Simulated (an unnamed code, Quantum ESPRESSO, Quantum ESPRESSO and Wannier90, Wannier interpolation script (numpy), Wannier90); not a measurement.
# Berry curvature and Hall response of MnHg

Wanted: a Wannier model of MnHg with spin–orbit coupling, checked against the run, and its Hall response.

Program: Quantum ESPRESSO and Wannier90. Level of theory: PBE, plane waves, spinors with spin–orbit coupling; Wannier interpolation. Results are calculated unless marked as measured.

Most raw output is cut from this account.

### Step 1. The starting structure

The structure is tetragonal, space group P4/mmm (No. 123). The conventional cell has a = 3.288 Å, b = 3.288 Å, c = 3.313 Å, α = 90.00°, β = 90.00°, γ = 90.00°. Mn has 8 Hg at 2.85 Å nearest. Nearest to Hg lie 8 Mn at 2.85 Å. Farther neighbours are not listed.

The cell is taken from the Crystallography Open Database. 

### Step 2. SCF on spinors

Without spin–orbit coupling the anomalous Hall conductivity of a collinear magnet vanishes, so the run uses two-component states. It also sets the energy scale for the windows of the Wannier step. With the coupling on, the direction of the moments lowers the symmetry and decides which components may be finite.

Starting order: parallel moments, majority spin along (0.00, 0.00, 1.00).

Contents of scf.in:

```
&control
  calculation = 'scf', prefix = 'w', outdir = './tmp', pseudo_dir = './pseudo'
/
&system
  ibrav = 0, nat = 2, ntyp = 2
  ecutwfc = 82
  occupations = 'smearing', smearing = 'fd', degauss = 0.003675
  nbnd = 55
  noncolin = .true., lspinorb = .true.
  starting_magnetization(1) = 0.350, angle1(1) = 0.0000, angle2(1) = 0.0000
/
&electrons
  conv_thr = 1e-09, mixing_beta = 0.4, mixing_mode = 'plain', electron_maxstep = 100
/
CELL_PARAMETERS angstrom
 3.28800000 0.00000000 0.00000000
 0.00000000 3.28800000 0.00000000
 0.00000000 0.00000000 3.31300000
ATOMIC_SPECIES
 Mn 1.0 Mn.upf
 Hg 1.0 Hg.upf
ATOMIC_POSITIONS crystal
 Mn 0.50000000 0.50000000 0.50000000
 Hg 0.00000000 0.00000000 0.00000000
K_POINTS automatic
 6 6 6 0 0 0
```

The run is started by

```console
> OMP_NUM_THREADS=1 mpirun -n 2 pw.x -nk 2 -in scf.in > scf.out
```

Run time: 62 s. Hardware: 2 MPI ranks of Intel Xeon 6975P-C (Granite Rapids), shared host.

This step gave:

```yaml
fermi_energy: 16.71 eV
magnetization: 0, 0, 3.98 μB
absolute_magnetization: 4.21 μB
```

Spin moment in the sphere by atom:

```
atom  x (μB)  y (μB)  z (μB)  size
 Mn1    0.00    0.00    3.93  3.93
 Hg2    0.00    0.00   -0.02  0.02
```

The run ends ferromagnetic, in the typed pattern.

### Step 3. Reference path

A path that lies mostly off the mesh serves as the test of the interpolation.

Contents of bands.in:

```
&control
  calculation = 'bands', prefix = 'w', outdir = './tmp', pseudo_dir = './pseudo', verbosity = 'low'
/
&system
  ibrav = 0, nat = 2, ntyp = 2
  ecutwfc = 82
  occupations = 'smearing', smearing = 'fd', degauss = 0.003675
  nbnd = 55
  noncolin = .true., lspinorb = .true.
  starting_magnetization(1) = 0.350, angle1(1) = 0.0000, angle2(1) = 0.0000
/
&electrons
  conv_thr = 1e-09, mixing_beta = 0.4, mixing_mode = 'plain', electron_maxstep = 100, diago_full_acc = .true.
/
CELL_PARAMETERS angstrom
 3.28800000 0.00000000 0.00000000
 0.00000000 3.28800000 0.00000000
 0.00000000 0.00000000 3.31300000
ATOMIC_SPECIES
 Mn 1.0 Mn.upf
 Hg 1.0 Hg.upf
ATOMIC_POSITIONS crystal
 Mn 0.50000000 0.50000000 0.50000000
 Hg 0.00000000 0.00000000 0.00000000
K_POINTS crystal_b
6
 0.00000000 0.00000000 0.00000000 10
 0.00000000 0.50000000 0.00000000 10
 0.50000000 0.50000000 0.00000000 10
 0.00000000 0.00000000 0.00000000 10
 0.00000000 0.00000000 0.50000000 10
 0.00000000 0.50000000 0.50000000 10
```

The run is started by

```console
> OMP_NUM_THREADS=1 mpirun -n 2 pw.x -nk 2 -in bands.in > bands.out
```

Elapsed: 46 s, on 2 MPI ranks.

### Step 4. States on the Wannier mesh

This interface needs every point of a uniform mesh, without symmetry, and many empty states for the outer window.

Contents of nscf.in:

```
&control
  calculation = 'nscf', prefix = 'w', outdir = './tmp', pseudo_dir = './pseudo', verbosity = 'low'
/
&system
  ibrav = 0, nat = 2, ntyp = 2
  ecutwfc = 82
  occupations = 'smearing', smearing = 'fd', degauss = 0.003675
  nbnd = 90
  noncolin = .true., lspinorb = .true.
  starting_magnetization(1) = 0.350, angle1(1) = 0.0000, angle2(1) = 0.0000
  nosym = .true., noinv = .true.
/
&electrons
  conv_thr = 1e-09, mixing_beta = 0.4, mixing_mode = 'plain', electron_maxstep = 100, diago_full_acc = .true.
/
CELL_PARAMETERS angstrom
 3.28800000 0.00000000 0.00000000
 0.00000000 3.28800000 0.00000000
 0.00000000 0.00000000 3.31300000
ATOMIC_SPECIES
 Mn 1.0 Mn.upf
 Hg 1.0 Hg.upf
ATOMIC_POSITIONS crystal
 Mn 0.50000000 0.50000000 0.50000000
 Hg 0.00000000 0.00000000 0.00000000
K_POINTS crystal
64
 0.0000000000 0.0000000000 0.0000000000 0.01562500
 0.0000000000 0.0000000000 0.2500000000 0.01562500
 0.0000000000 0.0000000000 0.5000000000 0.01562500
 ... (the rest of the uniform mesh)
```

The run is started by

```console
> OMP_NUM_THREADS=1 mpirun -n 2 pw.x -nk 2 -in nscf.in > nscf.out
```

Run time: 1.9 min. Hardware: 2 MPI ranks.

### Step 5. Overlaps, projections and spin matrices

Overlaps between neighbouring points give spreads and the position operator; the spin matrices serve the spin current.

Contents of pw2wan.in:

```
&inputpp
  outdir = './tmp', prefix = 'w', seedname = 'w'
  write_mmn = .true., write_amn = .true., write_spn = .true., spn_formatted = .true.
/
```

The run is started by

```console
> OMP_NUM_THREADS=1 mpirun -n 2 pw2wannier90.x -in pw2wan.in > pw2wannier90.out
```

Elapsed: 25 s, on 2 MPI ranks; 50 s of CPU time.

### Step 6. Wannier90

Wannier90 first disentangles the subspace, then fixes the gauge.

Contents of w.win:

```
num_wann = 36
num_bands = 74
exclude_bands = 1-16
dis_win_max = 51.94
dis_froz_max = 19.71
dis_num_iter = 200
dis_conv_tol = 1e-7
dis_mix_ratio = 0.8
num_iter = 200
conv_tol = 1e-6
conv_window = 4
num_print_cycles = 50
guiding_centres = true
spinors = true
spn_formatted = true
write_u_matrices = true
begin projections
f=0.500000,0.500000,0.500000:s;p;d
f=0.000000,0.000000,0.000000:s;p;d
end projections
begin unit_cell_cart
ang
 3.28800000 0.00000000 0.00000000
 0.00000000 3.28800000 0.00000000
 0.00000000 0.00000000 3.31300000
end unit_cell_cart
begin atoms_frac
Mn 0.50000000 0.50000000 0.50000000
Hg 0.00000000 0.00000000 0.00000000
end atoms_frac
mp_grid = 4 4 4
begin kpoints
 0.0000000000 0.0000000000 0.0000000000
 0.0000000000 0.0000000000 0.2500000000
 0.0000000000 0.0000000000 0.5000000000
 ... (the rest of the uniform mesh)
end kpoints
```

The run is started by

```console
> OMP_NUM_THREADS=1 mpirun -n 2 wannier90.x w > wannier90.out
```

Read from the output:

```yaml
gauge_invariant_spread: 25.74 Å²
diagonal_spread: 0.004410 Å²
off_diagonal_spread: 6.047 Å²
total_spread: 31.79 Å²
```

### Step 7. Check of the interpolation

Before any sum the model is held against the path.

Contents of w.win:

```
(the same file with)
geninterp = true
```

The run is started by

```console
> OMP_NUM_THREADS=1 postw90.x w > geninterp.out
```

Wannier model against the run's bands. The electronic bands at the labelled points (eV, zero at the Fermi level; # counts the bands kept):

```
  point     #6     #7     #8     #9    #10   #11   #12   #13
      Γ  -2.29  -2.24   0.30   0.33   1.45  1.50  1.52  4.55
halfway  -2.70  -2.40  -0.65   0.12   0.46  0.82  0.84  1.38
      X  -3.04  -3.02  -2.53  -1.78  -0.09  0.34  0.38  1.27
halfway  -2.62  -2.61  -2.41  -1.70   0.05  0.35  0.84  1.29
      M  -2.26  -2.18  -1.97  -1.51  -1.24  0.53  0.57  1.31
halfway  -2.77  -2.30  -0.55  -0.22   0.48  0.76  1.36  1.46
      Γ  -2.29  -2.24   0.30   0.33   1.45  1.50  1.52  4.55
halfway  -2.64  -2.41  -0.71   0.10   0.29  0.83  0.89  1.39
      Z  -3.05  -2.96  -2.52  -1.85  -0.11  0.30  0.46  1.29
halfway  -2.62  -2.59  -2.40  -1.77   0.04  0.32  0.88  1.30
      R  -2.26  -2.13  -2.13  -1.40  -1.40  0.47  0.53  1.32
```

The same for DFT:

```
point     #6     #7     #8     #9    #10   #11   #12   #13
    Γ  -2.29  -2.24   0.30   0.33   1.45  1.50  1.52  3.89
    X  -3.04  -3.02  -2.53  -1.78  -0.09  0.34  0.38  1.27
    M  -2.26  -2.18  -1.97  -1.51  -1.24  0.53  0.57  1.31
    Γ  -2.29  -2.24   0.30   0.33   1.45  1.50  1.52  3.89
    Z  -3.05  -2.96  -2.52  -1.85  -0.11  0.30  0.46  1.29
    R  -2.26  -2.13  -2.13  -1.40  -1.40  0.47  0.53  1.32
```

Read from the output:

- miss along the path near the Fermi energy, r.m.s.: 0.0203 eV
- miss along the path near the Fermi energy, largest: 0.1481 eV

### Step 8. Hall conductivity by postw90

postw90 sums the same curvature point by point at zero temperature, here on a coarse mesh as a check of size and sign.

Contents of w.win:

```
(the same file with)
berry = true
berry_task = ahc
berry_kmesh = 12 12 12
berry_curv_adpt_kmesh = 5
berry_curv_adpt_kmesh_thresh = 50
fermi_energy_min = 15.7069
fermi_energy_max = 17.7069
fermi_energy_step = 0.1
```

The run is started by

```console
> OMP_NUM_THREADS=1 mpirun -n 2 postw90.x w > ahc.out
```

T = 0 K, mesh [12, 12, 12]. The anomalous Hall conductivity by shift of the Fermi energy, zero at the Fermi energy typed for the model:

```
shift of the Fermi energy (eV)  yz (S/cm)  zx (S/cm)  xy (S/cm)
                        -1.000       -5.3        4.1       -223
                        -0.900       -7.7         -5       -164
                        -0.800         -4       17.6       -467
                        -0.700       -4.7       -3.9       -275
                        -0.600        3.1        4.4       -296
                        -0.500        3.7       20.3       -170
                        -0.400       -9.2       20.5       -165
                        -0.300       -2.3         14       -112
                        -0.200       12.7       -5.3       -297
                        -0.100         -3       11.6       -213
                         0.000       27.1       16.2       -107
                         0.100       -7.4       23.8       78.3
                         0.200       25.4        9.7       -354
                         0.300        2.9       40.9      -28.2
                         0.400        6.1          2       -306
                         0.500       16.2      -20.1       -158
                         0.600          9        3.1       -187
                         0.700       13.7      -10.1       77.6
                         0.800        7.5      -26.8        419
                         0.900       20.6         -4        320
                         1.000       -2.7       -6.4        291
```

The scan is centred on the Fermi energy typed for the model. At zero temperature and on this coarse mesh it is a rough check: at zero shift it gives (27, 16, -107) S/cm, and the dense sum at 300 K, made further on, gives (0, 0, 15) at a Fermi energy moved by -69 meV. The two lie far apart, so the check confirms nothing.

(Continued in part 2 of 2.)

[Logs and program files are shortened in this print: banners, set-up blocks, solver, clock and traceback lines can be left out without a mark of their own.]

[Logs are printed without paths, hosts, clocks, repeated set-up lines and the standing remarks that a program may print on its own settings, such as how far it seeks lower states.]

[Hosts, paths, dates, database ids (printed as entryN), source tags and the programs' standing remarks are cut or masked in the printed files.]

[Where a cell is said to come from a database of computed structures, the database is the Materials Project.]

[Lattice constants of own cells that a recipe calls measured were typed without a cited source.]

[This study's Quantum ESPRESSO runs used version 7.5.]
